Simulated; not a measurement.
# La2O3 (P-3m1): the gap under strain at three levels, part 4 of 4

Aim: how the gap of La2O3 (P-3m1) follows strain, by a semilocal functional, a hybrid and G0W0.

A semilocal functional, HSE06 and G0W0, plane waves, PAW. Known limits of the many-body steps: not at the basis limit; f levels unsure; no spin-orbit coupling; coarse k mesh.

So far. Step 20 (Biaxial in xy +3.0 %: G0W0): The gap on the mesh goes from 3.62 eV to 5.16 eV, a correction of +1.54 eV. Between the two edge states, bare exchange in place of the xc potential would open the gap by 10.46 eV, and correlation takes back 8.92 eV. Step 21 (Biaxial in xy +3.0 %: HSE06): The gap stands +1.40 eV against PBE.

**22. Uniaxial along x -3.0 %: relaxing the ions**

This step: DFT, PBE, plane waves, PAW; PAW set soft_1.

The cell differs from the one that the last finished run ended in (a 4.049 → 3.813 Å, b 4.049 → 3.902 Å, γ 120.0 → 119.3°).

File input.yaml:

```yaml
crystal:
  lattice:
    - [3.8128545417, 0.0, 0.0]
    - [-1.9064272708, 3.404153499, 0.0]
    - [0.0, 0.0, 6.11195352]
  atoms:
    - { symbol: La, position: [0.6666666667, 0.3333333333, 0.7539413369] }
    - { symbol: La, position: [0.3333333333, 0.6666666667, 0.2460586631] }
    - { symbol: O, position: [0.6666666667, 0.3333333333, 0.3539565623] }
    - { symbol: O, position: [0.3333333333, 0.6666666667, 0.6460434377] }
    - { symbol: O, position: [0.0, 0.0, 0.0] }
kpoints:
  mp_grid: { grid: [6, 6, 4] }
hamiltonian:
  xc: pbe
  pseudopotentials: { kind: paw, paw: { folder: soft_1 } }
scf:
  occupations: { method: fermi_dirac, width: 0.02 }
relax:
  f_tol: 0.01
```

Launch:

```sh
$ dft run input.yaml --threads 2 --pin off --max-ram 73728MiB --backend cuda --events-out ev --progress --plain --runs-dir out --devices 1 --max-vram 13GiB
```

Numbers of over 12 decimals in the logs are rounded to 6 here.

The log of the run:

```text
GPUs: using 1 of 1 available (devices: 1).
[...]
GPU FFT provider: cuFFT
GPU libraries: cuBLAS 13.8.2, cuFFT 12.4.0, cuSOLVER 12.3.4
Crystal: 5 atoms, lattice volume = 79.330 Å³
Basis set: ecut = 420 eV, 1557 PW (Γ), exchange–correlation on 54×54×90 points (8 copies of the dense FFT grid, shifted against one another)
Bands: 25, of which v1, the nominal top of the filled ones, is band 20 counted from 1 (19 counted from 0)
[...]
max |Σ_I F_I| component: 8.67e-19 eV/Å
--- Relaxed structure (5 steps of the walk, 4 accepted, 0 SCFs on fresh bases) ---
  F+E_penalty+E_count = -14212.41033642 eV   max|allowed force component| = 5.455e-3 eV/Å
  atoms:
    - { symbol: La, position: [0.663443, 0.326886, 0.755114] }
    - { symbol: La, position: [0.336557, 0.673114, 0.244886] }
    - { symbol: O, position: [0.665012, 0.330024, 0.355024] }
    - { symbol: O, position: [0.334988, 0.669976, 0.644976] }
    - { symbol: O, position: [0, -1.019180525488288e-19, 0.0] }
[key lines of the parts left out:]
SCF converged after 2 iterations
Free energy (F): -14212.410336 eV
Fermi energy:    11.996428 eV
```

The job ended after 7.5 s (1 × NVIDIA H100 80GB HBM3 (shared by 6 runs) with 2 threads of AMD EPYC 7R13 (Zen 3), shared host; peak memory 1 GiB).

Relaxation path:

```
step  energy less that of the first step (eV)  largest force component (eV/Å)
   1                                   0.0000                          0.2256
   2                                   0.0073                          0.5803
   3                                  -0.0081                          0.0921
   4                                  -0.0095                          0.0055
   5                                  -0.0095                          0.0055
```

Relaxation step 2 was tried and not accepted.

The run keeps the 4 symmetry operations that it works with, so distortions that break them were not tested.

The atoms that moved most (Å):

```
atom     dx      dy      dz  length
 La2  0.000   0.022  -0.007   0.023
 La1  0.000  -0.022   0.007   0.023
  O4  0.000   0.011  -0.007   0.013
  O3  0.000  -0.011   0.007   0.013
```

**23. Uniaxial along x -3.0 %: PBE**

File input.yaml:

```yaml
crystal:
  lattice:
    - [3.8128545417, 0.0, 0.0]
    - [-1.9064272708, 3.404153499, 0.0]
    - [0.0, 0.0, 6.11195352]
  atoms:
    - { symbol: La, position: [0.6634428168, 0.3268856337, 0.7551140091] }
    - { symbol: La, position: [0.3365571832, 0.6731143663, 0.2448859909] }
    - { symbol: O, position: [0.6650121903, 0.3300243806, 0.3550236984] }
    - { symbol: O, position: [0.3349878097, 0.6699756194, 0.6449763016] }
    - { symbol: O, position: [0.0, 0.0, 0.0] }
kpoints:
  mp_grid: { grid: [12, 12, 4] }
  band_path:
    path:
      - [0.0, 0.0, 0.0]
      - [0.5, 0.0, 0.0]
      - [0.33333333, 0.33333333, 0.0]
      - [0.0, 0.0, 0.5]
      - [0.5, 0.0, 0.5]
      - [0.33333333, 0.33333333, 0.5]
    npoints: 1
hamiltonian:
  xc: pbe
  pseudopotentials: { kind: paw, paw: { folder: soft_1 } }
scf:
  occupations: { method: fermi_dirac, width: 0.02 }
  n_extra_bands: 5
output:
  eigenvalues: true
  forces: true
  stress: true
  write_density: true
  write_potential: true
  elf: true
  volumetric_format: npy
```

The log of the run:

```text
[...]
GPUs: using 1 of 1 available (devices: 1).
[...]
GPU FFT provider: cuFFT
GPU libraries: cuBLAS 13.8.2, cuFFT 12.4.0, cuSOLVER 12.3.4
Crystal: 5 atoms, lattice volume = 79.330 Å³
Basis set: ecut = 420 eV, 1557 PW (Γ), exchange–correlation on 54×54×90 points (8 copies of the dense FFT grid, shifted against one another)
[...]
k-point 0: bands = [... 16 lower, 8.2975, 9.6085, 9.6135, 9.9097, 14.4338, 14.6566, 14.8163, 15.3545, ... 1 higher]
  k-point 1: bands = [... 16 lower, 8.6854, 9.5959, 9.6591, 9.6640, 14.5646, 14.7274, 14.8701, 15.3098, ... 1 higher]
  k-point 2: bands = [... 16 lower, 9.0658, 9.1614, 9.6883, 9.7211, 14.7879, 14.8240, 14.9191, 15.0515, ... 1 higher]
  k-point 163: bands = [... 16 lower, 9.2593, 9.4547, 9.7584, 10.1246, 14.6649, 14.7907, 14.9138, 15.3496, ... 1 higher]
[key lines of the parts left out:]
SCF converged after 10 iterations
Free energy (F): -14212.410316 eV
Fermi energy:    12.006173 eV
P = ⅓ Tr σ = 6.4637 GPa (64.637 kbar)
```

Run time: 41 s. Hardware: 1 × NVIDIA H100 80GB HBM3 (shared by 6 runs) with 2 threads; peak memory 1 GiB.

This step gave:

* pressure: 6.464 GPa
* gap: 3.750 eV
* valence top at: k = (-0.500, 0.250, -0.500)
* conduction bottom at: k = (0.000, -0.500, 0.000)
* least direct gap: 3.961 eV

The gap is indirect, with the least direct gap 0.21 eV higher. The pressure of 6 GPa says that this functional would expand the cell; it is kept.

**24. Uniaxial along x -3.0 %: G0W0**

This step: G0W0 on PBE, plane waves, PAW; PAW set soft_1.

input.yaml, the sections that differ from step 23:

```yaml
kpoints:
  mp_grid: { grid: [6, 6, 2] }
scf:
  occupations: { method: fixed }
gw:
  n_empty_bands: 307
  ecut_chi: 140
  qp_bands: [v2, c2]
  qp_kpoints: band_edges
  screening: { model: contour_deformation }
# crystal, hamiltonian: as in step 23
# output: removed
```

The log of the run:

```text
GPUs: using 1 of 1 available (devices: 1).
[...]
GPU FFT provider: cuFFT
GPU libraries: cuBLAS 13.8.2, cuFFT 12.4.0, cuSOLVER 12.3.4
Crystal: 5 atoms, lattice volume = 79.330 Å³
Basis set: ecut = 420 eV, 1557 PW (Γ)
Bands: 25, of which v1, the nominal top of the filled ones, is band 20 counted from 1 (19 counted from 0)
Symmetry: 4 space group operations
[...]
k-points: 26 of 72
[...]
24    22     14.7327   -13.7145    -6.8319   -23.0093  0.7702    17.3178    17.1956  root ?
    25    19      9.7477   -25.0647     4.2309   -20.2754  0.7467     9.1850     9.1893  root
    25    20     10.0887   -25.5518     4.1872   -20.8411  0.7496     9.5617     9.5652  root
    25    21     14.6130   -13.6348    -6.4323   -22.3761  0.7733    17.0212    16.9221  root
    25    22     14.7518   -13.3038    -6.3092   -21.8438  0.7758    17.0726    16.9826  root
[key lines of the parts left out:]
SCF converged after 10 iterations
Free energy (F): -14212.408079 eV
Fermi energy:    10.088677 eV
```

Wall time 52 s (1 × NVIDIA H100 80GB HBM3 (shared by 6 runs) with 2 threads); peak memory 1.6 GiB.

Numbers from this step:

```yaml
bands_summed: 327
rpa_eps_infinity_on_this_mesh_eigenvalues: 4.513, 4.625, 4.686
plane_waves_in_the_screening_matrix: 299
g0w0_gap_on_the_mesh: 5.445 eV
k_of_the_valence_top: -0.5, 0.1667, -0.5
k_of_the_conduction_bottom: 0.3333, 0.3333, 0
starting_gap_on_the_mesh: 3.786 eV
least_direct_g0w0_gap_on_the_computed_points: 5.508 eV
```

The gap on the mesh goes from 3.79 eV to 5.44 eV, a correction of +1.66 eV, though a band edge has moved to another state. The start differs from the 3.75 eV found before because this mesh misses an edge.

**25. Uniaxial along x -3.0 %: HSE06**

This step: DFT, HSE06, plane waves, PAW; PAW set soft_1.

input.yaml, as its differences from that of step 24:

```diff
@@ -13,4 +13,13 @@
   mp_grid: { grid: [6, 6, 2] }
+  band_path:
+    path:
+      - [0.0, 0.0, 0.0]
+      - [0.5, 0.0, 0.0]
+      - [0.33333333, 0.33333333, 0.0]
+      - [0.0, 0.0, 0.5]
+      - [0.5, 0.0, 0.5]
+      - [0.33333333, 0.33333333, 0.5]
+    npoints: 1
 hamiltonian:
-  xc: pbe
+  xc: hse06
   pseudopotentials: { kind: paw, paw: { folder: soft_1 } }
@@ -18,7 +27,4 @@
   occupations: { method: fixed }
-gw:
-  n_empty_bands: 307
-  ecut_chi: 140
-  qp_bands: [v2, c2]
-  qp_kpoints: band_edges
-  screening: { model: contour_deformation }
+  n_extra_bands: 5
+output:
+  eigenvalues: true
```

The log of the run:

```text
[...]
GPUs: using 1 of 1 available (devices: 1).
[...]
GPU FFT provider: cuFFT
GPU libraries: cuBLAS 13.8.2, cuFFT 12.4.0, cuSOLVER 12.3.4
Crystal: 5 atoms, lattice volume = 79.330 Å³
Basis set: ecut = 420 eV, 1557 PW (Γ)
Bands: 25, of which v1, the nominal top of the filled ones, is band 20 counted from 1 (19 counted from 0)
Symmetry: 4 space group operations
[...]
k-points: 26 of 72
[...]
Fermi energy:    9.140940 eV
[...]
--- Band table (eV; the first three rows and the last of 26) ---
  k-point 0: bands = [... 16 lower, 7.1986, 8.6364, 8.6442, 8.9795, 15.1957, 15.4401, 15.5803, 15.9774, ... 1 higher]
  k-point 1: bands = [... 16 lower, 8.0862, 8.1426, 8.7227, 8.7466, 15.7049, 15.9577, 16.1549, 16.1769, ... 1 higher]
  k-point 2: bands = [... 16 lower, 7.8746, 8.2532, 8.6391, 8.8506, 15.1632, 15.6243, 15.8915, 16.2644, ... 1 higher]
  k-point 25: bands = [... 16 lower, 8.0377, 8.5573, 8.7731, 9.1409, 15.4684, 15.6083, 16.4565, 17.1380, ... 1 higher]
[key lines of the parts left out:]
Free energy (F): -14220.958907 eV
```

The job ended after 44 s (1 × NVIDIA H100 80GB HBM3 (shared by 6 runs) with 2 threads; peak memory 1.5 GiB; 47 s of CPU time).

Numbers from this step:

```yaml
gap: 5.316 eV
valence_top_at: k = (-0.500, 0.167, -0.500)
conduction_bottom_at: k = (0.000, -0.500, 0.000)
least_direct_gap: 5.417 eV
```

The gap stands +1.57 eV against PBE.

**26. Gaps under strain**

Gaps in eV; G0W0 is the start's gap plus the shift on one mesh and one count of bands for all cells.

```
                 strain   PBE  G0W0@PBE  HSE06  change, PBE  change, G0W0@PBE  change, HSE06
             unstrained  3.84      5.40   5.29            -                 -              -
     hydrostatic +4.0 %  3.56      5.24   4.97       −0.280            −0.164         −0.321
     hydrostatic +2.0 %  3.72      5.31   5.13       −0.127            −0.091         −0.158
uniaxial along z +1.5 %  3.84      5.46   5.32       −0.006            +0.061         +0.029
   biaxial in xy +3.0 %  3.62      5.16   5.02       −0.227            −0.242         −0.274
uniaxial along x -3.0 %  3.75      5.44   5.32       −0.093            +0.046         +0.024
```

**27. Outcome**

```yaml
unstrained: PBE 3.84, G0W0@PBE 5.40, HSE06 5.29 eV
hydrostatic_plus_4p0: PBE 3.56, G0W0@PBE 5.24, HSE06 4.97 eV
hydrostatic_plus_2p0: PBE 3.72, G0W0@PBE 5.31, HSE06 5.13 eV
uniaxial_along_z_plus_1p5: PBE 3.84, G0W0@PBE 5.46, HSE06 5.32 eV
biaxial_in_xy_plus_3p0: PBE 3.62, G0W0@PBE 5.16, HSE06 5.02 eV
uniaxial_along_x_minus_3p0: PBE 3.75, G0W0@PBE 5.44, HSE06 5.32 eV
```

In words: Hydrostatic +4.0 %: the G0W0@PBE gap changes by −0.16 eV. Hydrostatic +2.0 %: the G0W0@PBE gap changes by −0.09 eV. Uniaxial along z +1.5 %: the G0W0@PBE gap changes by +0.06 eV. Biaxial in xy +3.0 %: the G0W0@PBE gap changes by −0.24 eV. The slope for hydrostatic strain is −0.041 eV for each per cent, between unstrained and hydrostatic +4.0 %. The slope for uniaxial z strain is +0.041 eV for each per cent, between unstrained and uniaxial along z +1.5 %. The slope for biaxial xy strain is −0.081 eV for each per cent, between unstrained and biaxial in xy +3.0 %. PBE misses the unstrained G0W0@PBE gap by −1.56 eV but its changes by 0.139 eV at most. HSE06 misses the unstrained G0W0@PBE gap by −0.11 eV but its changes by 0.157 eV at most. Levels are read on the mesh, at the zone's corners and at the band edges found on the unstrained path, so a valley that moves off them is missed. The count of screening plane waves jumps between cells, which leaves noise of a few hundredths of an eV in G0W0. The 6×6×2 mesh is coarse for this cell (its supercell is 12 Å along the shortest edge). The RPA ε∞ on it, from the PBE start, is 4.53 and 4.61; such meshes misread the long-range screening, most where the gap is narrow. Empty 4f levels lie among the conduction bands. Their place in the start is unsure; it enters the screening, and the edge itself where they lie low. The many-body steps are scalar-relativistic: spin-orbit coupling is not in them.

[Paths, hosts, dates, memory and timing lines, banners, echoed tables and standing remarks are left out of the program output.]

[Logs are printed without paths, hosts, clocks, repeated set-up lines and the standing remarks that a program may print on its own settings, such as how far it seeks lower states.]

[Runs of the session that timed out or met a known fault of the program may be left out.]

[Cells called generated may have been cut or substituted from an entry of the Crystallography Open Database or the Materials Project.]

[Hosts, paths, dates, database ids (printed as entryN), source tags and the programs' standing remarks are cut or masked in the printed files.]
